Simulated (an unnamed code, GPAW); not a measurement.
# MgCd2P2 (model structure): optical spectrum from first principles, part 2 of 3

Aim: the dielectric function of MgCd2P2 (model structure), and the optical constants that follow from it. The cell was made here by substitution or stacking, whether or not such a phase is known. It was built so: All As replaced by P and Ca replaced by Mg in the P-3m1 structure of CaCd2As2. The cell is first relaxed with the unnamed code.

GPAW 26.7.0; DFT, PBE, plane-wave PAW (GPAW data sets), scalar-relativistic, RPA, optical limit.

So far: Starting point; Relaxation.

### Step 3. Ground state

First the ground state: is it a metal or has it a gap?

This step: DFT, PBE, plane-wave PAW (GPAW data sets), scalar-relativistic, ground state (GPAW 26.7.0).

Input file gs.py:

```python
from ase import Atoms
from ase.dft.bandgap import bandgap
from gpaw import GPAW, PW, FermiDirac

atoms = Atoms(['Cd', 'Cd', 'P', 'P', 'Mg'],
              cell=[[4.210347263905, 0.000000000029, 0.000000000000],
                    [-2.105173631977, 3.646267689281, 0.000000000000],
                    [0.000000000000, 0.000000000000, 6.822118087300]],
              scaled_positions=[[0.666666666667, 0.333333333333, 0.362731024100],
                                [0.333333333333, 0.666666666667, 0.637268975900],
                                [0.666666666667, 0.333333333333, 0.783066890700],
                                [0.333333333333, 0.666666666667, 0.216933109300],
                                [1.000000000000, 1.000000000000, 1.000000000000]],
              pbc=[True, True, True])
atoms.calc = GPAW(mode=PW(500), xc='PBE', kpts={'size': (6, 6, 4), 'gamma': True},
                  occupations=FermiDirac(0.05), maxiter=150, txt='gs.txt')
print('energy (eV)', atoms.get_potential_energy())
print('Fermi level (eV)', atoms.calc.get_fermi_level())
print('valence electrons', atoms.calc.get_number_of_electrons())
print('gap (eV)', bandgap(atoms.calc, output=None)[0])
print('direct gap (eV)', bandgap(atoms.calc, direct=True, output=None)[0])
atoms.calc.write('gs.gpw')
```

On the command line:

```
> OMP_NUM_THREADS=1 python gs.py
```

Numbers of over 12 decimals in the logs are rounded to 6 here.

Log:

```text
__  _  _
 | _ |_)|_||  |
 |__||  | ||/\| - 26.7.0

Versions:
  Python: 3.12.14
  ASE:    3.29.0
  Numpy:  2.5.5
  Scipy:  1.18.1
  Libxc:  7.0.0

Input parameters:
  mode=PW(ecut=500.0),
  kpts=MonkhorstPack(size=(6, 6, 4), gamma=True),
  maxiter=150,
  occupations=Occupations(name='fermi-dirac', width=0.05, fixmagmom=False),
  xc=XC(name='PBE')

Diagonalizing LCAO Hamiltonian
Converting LCAO to pw mode

              Mg

        Cd  P

            Cd
        P

Atoms  # Å, Bohr magnetons
|   | symbol |         x |        y |        z |    initial magnetic moments |
| 0 |     Cd |  2.105174 | 1.215423 | 2.474594 | ( 0.0000,  0.0000,  0.0000) |
| 1 |     Cd | -0.000000 | 2.430845 | 4.347524 | ( 0.0000,  0.0000,  0.0000) |
| 2 |      P |  2.105174 | 1.215423 | 5.342175 | ( 0.0000,  0.0000,  0.0000) |
| 3 |      P | -0.000000 | 2.430845 | 1.479943 | ( 0.0000,  0.0000,  0.0000) |
| 4 |     Mg |  2.105174 | 3.646268 | 6.822118 | ( 0.0000,  0.0000,  0.0000) |

Unit cell  # Å
| periodic |         x |        y |        z |  lengths |     angles |
|      yes |  4.210347 | 0.000000 | 0.000000 | 4.210347 |  90.000000 |
|      yes | -2.105174 | 3.646268 | 0.000000 | 4.210347 |  90.000000 |
|      yes |  0.000000 | 0.000000 | 6.822118 | 6.822118 | 120.000000 |

Number of symmetries: 12
Symmetry operations  # r_c * U_cc + t_c -> r_c
|    | kind |            matrix            |
|  0 |  σ   |  1, 1, 0,  0,-1, 0,  0, 0, 1 |
|  1 |  S6  |  1, 1, 0, -1, 0, 0,  0, 0,-1 |
|  2 |  E   |  1, 0, 0,  0, 1, 0,  0, 0, 1 |
|  3 |  C2  |  1, 0, 0, -1,-1, 0,  0, 0,-1 |
|  4 |  C2  |  0, 1, 0,  1, 0, 0,  0, 0,-1 |
|  5 |  C3  |  0, 1, 0, -1,-1, 0,  0, 0, 1 |
|  6 |  S6  |  0,-1, 0,  1, 1, 0,  0, 0,-1 |
|  7 |  σ   |  0,-1, 0, -1, 0, 0,  0, 0, 1 |
|  8 |  σ   | -1, 0, 0,  1, 1, 0,  0, 0, 1 |
|  9 |  i   | -1, 0, 0,  0,-1, 0,  0, 0,-1 |
| 10 |  C3  | -1,-1, 0,  1, 0, 0,  0, 0, 1 |
| 11 |  C2  | -1,-1, 0,  0, 1, 0,  0, 0,-1 |

BZ-sampling:
  Number of BZ points: 144
  Number of IBZ points: 24

  Monkhorst-Pack size: [6, 6, 4]
  Monkhorst-Pack shift: [0.083333, 0.083333, 0.125]

K-points  # in reciprocal-cell coordinates
|     |                                coordinates |     weight |
|   0 | (  0.00000000,   0.00000000,   0.00000000) | 0.00694444 |
|   1 | (  0.00000000,   0.00000000,   0.25000000) | 0.01388889 |
|   2 | (  0.00000000,   0.00000000,   0.50000000) | 0.00694444 |
|   3 | (  0.16666667,   0.00000000,  -0.25000000) | 0.04166667 |
|   4 | (  0.16666667,   0.00000000,   0.00000000) | 0.04166667 |
|   5 | (  0.16666667,   0.00000000,   0.25000000) | 0.04166667 |
|   6 | (  0.16666667,   0.00000000,   0.50000000) | 0.04166667 |
|   7 | (  0.33333333,  -0.16666667,   0.00000000) | 0.04166667 |
|   8 | (  0.33333333,  -0.16666667,   0.25000000) | 0.08333333 |
|   9 | (  0.33333333,  -0.16666667,   0.50000000) | 0.04166667 |
| ... |                                            |            |
|  23 | (  0.50000000,   0.50000000,   0.50000000) | 0.02083333 |

Plane wave coefficients: 2719
Cutoff: 500.0 eV

Spin-components: 1 (collinear spins)
Bands:           31
Projectors:      27
Spin-degeneracy: 2
Datatype:        complex128

Parallelization:
  kpt:    1
  domain: 1
  band:   1

Density:
  Valence electrons: 44.0
  Components: 1
  Grid points: [24 24 36]
  Charge: 0.0  # |e|

Potential:
  Grid points: [24 24 36]

species:
  Cd:
    name:    Cadmium
    id:
    Z:       48.0
    valence: 12
    core:    36
    charge:  0.0  # [|e|]
    compensation charges:
      type: gauss
      rc: 0.38  # [Å]
      lmax: 2
    cutoffs:
      filter: 2.12  # [Å]
      core: 2.62  # [Å]
    projectors
    | kind |    occ | energy [eV] | rcut [Å] |
    |   5s |  2.000 |      -5.655 |    1.191 |
    |   5p |  0.000 |      -1.186 |    1.228 |
    |   4d | 10.000 |     -11.739 |    1.164 |
    |    s |        |      21.556 |    1.191 |
    |    p |        |      26.026 |    1.228 |
    |    d |        |      15.473 |    1.164 |

    Using partial waves for Cd as LCAO basis

  P:
    name:    Phosphorus
    id:
    Z:       15.0
    valence: 5
    core:    10
    charge:  0.0  # [|e|]
    compensation charges:
      type: gauss
      rc: 0.30  # [Å]
      lmax: 2
    cutoffs:
      filter: 1.69  # [Å]
      core: 1.81  # [Å]
    projectors
    | kind |    occ | energy [eV] | rcut [Å] |
    |   3s |  2.000 |     -13.968 |    0.953 |
    |   3p |  3.000 |      -5.506 |    0.953 |
    |    s |        |      13.244 |    0.953 |
    |    p |        |      21.705 |    0.953 |
    |    d |        |       0.000 |    0.953 |

    Using partial waves for P as LCAO basis

  Mg:
    name:    Magnesium
    id:
    Z:       12.0
    valence: 10
    core:    2
    charge:  0.0  # [|e|]
    compensation charges:
      type: gauss
      rc: 0.33  # [Å]
      lmax: 2
    cutoffs:
      filter: 1.86  # [Å]
      core: 0.54  # [Å]
    projectors
    | kind |    occ | energy [eV] | rcut [Å] |
    |   2s |  2.000 |     -79.840 |    1.090 |
    |   3s |  2.000 |      -4.705 |    1.090 |
    |   2p |  6.000 |     -46.613 |    1.085 |
    |   3p |  0.000 |      -1.330 |    1.085 |
    |    d |        |       0.000 |    1.037 |

    Using partial waves for Mg as LCAO basis

Reference energy: -328401.708879  # eV

eigensolver:
  PPCG
  Converge bands: occupied
  niter=2

density mixing:
  MSR1-Mixer
  Pratt-step length: 0.05
  Maximum mixing coefficient: 0.75
  Old densities: 10
  SVD Regularization: 0.005
  Good broyden scale: 1.0
  Trust region scale: 1.0
  Backstep threshold: 4.0
  History deletion threshold: 6.0
  Fourier metric: weight=20.0, sigma=0.015

occupation numbers:
  Fermi-Dirac:
    width: 0.0500  # eV

poisson solver:
  ecut: 4000.0  # eV

xc functional:
  name: PBE with 2 nearest neighbor stencil

convergence criteria:
- Maximum [total energy] change in last 3 cyles: 0.0005 eV / valence electron
- Maximum integral of absolute [dens]ity change: 0.0001 electrons / valence electron
- Maximum integral of absolute [eigenst]ate change: 4e-08 eV^2 / valence electron
maximum number of iterations: 150

SCF iterations
|iter     |      energy | eigst |  dens |
|iter:   1||  -16.667375 | -0.12 |       |
|iter:   2||  -16.306105 | -2.04 | -1.12 |
|iter:   3||  -15.303284 | -1.27 | -1.17 |
|iter:   4||  -15.290643 | -2.54 | -1.65 |
|iter:   5||  -15.292032c| -3.45 | -2.04 |
|iter:   6||  -15.290771c| -3.87 | -2.54 |
|iter:   7||  -15.290730c| -5.41 | -3.12 |
|iter:   8||  -15.290739c| -6.45 | -3.62 |
|iter:   9||  -15.290739c| -7.71c| -4.39c|

Converged in 9 steps
Energy contributions relative to reference atoms: (reference = -328401.708879)

Energy contributions:
  Kinetic:          26.399904
  Coulomb:         -21.437060
  Zero:              0.139380
  External:          0.000000
  Xc:              -20.392841
  Entropy:          -0.000245
  Spinorbit:         0.000000
  ----------------------------
  Free energy:     -15.290861
  Extrapolated:    -15.290739

dipole moment: (-3.025082, -5.239596, -9.803213)  # |e|*Ang

Fermi level: 6.013
Eigenvalues  # (at kpt = [0.000, 0.000, 0.000])
| band index |      eig [eV] | occ [0-2] |
|          0 |       -70.797 |     2.000 |
|        ... |               |           |
|         14 |        -2.312 |     2.000 |
|         15 |        -2.312 |     2.000 |
|         16 |         0.334 |     2.000 |
|         17 |         4.973 |     2.000 |
|         18 |         4.973 |     2.000 |
|         19 |         5.674 |     1.998 |
|         20 |         5.754 |     1.989 |
|         21 |         5.754 |     1.989 |
|         22 |         6.226 |     0.028 |
|         23 |         7.197 |     0.000 |
|         24 |         9.737 |     0.000 |
|         25 |         9.900 |     0.000 |
|         26 |         9.900 |     0.000 |
|         27 |        10.419 |     0.000 |
|         28 |        10.419 |     0.000 |
|         29 |        12.753 |     0.000 |
|         30 |        12.788 |     0.000 |

Gap: 0.472 eV
Transition (v -> c):
  (s=0, k=0, n=21, [0.00, 0.00, 0.00]) -> (s=0, k=0, n=22, [0.00, 0.00, 0.00])
No difference between direct/indirect transitions

--- standard output ---
energy (eV) -15.290739
Fermi level (eV) 6.012790
valence electrons 44.0
gap (eV) 0.472062
direct gap (eV) 0.472062
```

Read-outs, printed or worked out from the files:

- energy: -15.29 eV
- Fermi energy: 6.013 eV
- gap on the k-mesh: 0.4721 eV
- direct gap on the mesh: 0.4721 eV
- electrons: 44

There is a gap, 0.47 eV on this mesh (points off the mesh can give less), so no carriers' term is needed.

### Step 4. Bands for the response

The response needs many more empty bands than the density does.

This step: DFT, PBE, plane-wave PAW (GPAW data sets), scalar-relativistic, bands at fixed density (GPAW 26.7.0).

Input file nscf.py:

```python
from ase.dft.bandgap import bandgap
from gpaw import GPAW, FermiDirac

calc = GPAW('gs.gpw').fixed_density(kpts={'size': (9, 9, 5), 'gamma': True}, nbands=63, convergence={'bands': 57},
                                    occupations=FermiDirac(0.001), txt='nscf.txt')
print('gap (eV)', bandgap(calc, output=None)[0])
print('direct gap (eV)', bandgap(calc, direct=True, output=None)[0])
print('top band over the Fermi level (eV)', min(calc.get_eigenvalues(kpt=k)[56] for k in range(len(calc.get_ibz_k_points()))) - calc.get_fermi_level())
calc.write('full.gpw', mode='all')
```

On the command line:

```
> OMP_NUM_THREADS=1 python nscf.py
```

Log:

```text
Diagonalizing LCAO Hamiltonian
Converting LCAO to pw mode
convergence criteria:
- Maximum integral of absolute [eigenst]ate change: 4e-08 eV^2 / valence electron
maximum number of iterations: 150

SCF iterations
|iter     |      energy | eigst |  dens |
|iter:   1||             | +3.18 |       |
|iter:   2||             | +2.07 |       |
|iter:   3||             | +1.12 |       |
|iter:   4||             | +0.03 |       |
|iter:   5||             | -0.72 |       |
|iter:   6||             | -1.56 |       |
|iter:   7||             | -2.23 |       |
|iter:   8||             | -3.03 |       |
|iter:   9||             | -3.74 |       |
|iter:  10||             | -4.54 |       |
|iter:  11||             | -5.26 |       |
|iter:  12||             | -6.06 |       |
|iter:  13||             | -6.72 |       |
|iter:  14||             | -7.24 |       |
|iter:  15||             | -7.72c|       |
SCF steps: 15
  __  _  _
 | _ |_)|_||  |
 |__||  | ||/\| - 26.7.0

Versions:
  Python: 3.12.14
  ASE:    3.29.0
  Numpy:  2.5.5
  Scipy:  1.18.1
  Libxc:  7.0.0

Input parameters:
  mode=PW(ecut=500.0),
  convergence={'bands': 57},
  gpts=array([24, 24, 36]),
  kpts=MonkhorstPack(size=(9, 9, 5), gamma=True),
  maxiter=150,
  nbands=63,
  occupations=Occupations(name='fermi-dirac', width=0.001, fixmagmom=False),
  parallel={},
  xc=XC(name='PBE')

--- standard output ---
gap (eV) 0.418476
direct gap (eV) 0.472062
top band over the Fermi level (eV) 20.815970
```

Read-outs, printed or worked out from the files:

```
gap on the k-mesh : 0.4185 eV
```

(Part 2 of 3 ends here.)

[Machine, clock and banner lines and Python warnings are left out of the logs.]

[Logs are printed without paths, hosts, clocks, repeated set-up lines and the standing remarks that a program may print on its own settings, such as how far it seeks lower states.]

[Hosts, paths, dates, database ids (printed as entryN), source tags and the programs' standing remarks are cut or masked in the printed files.]
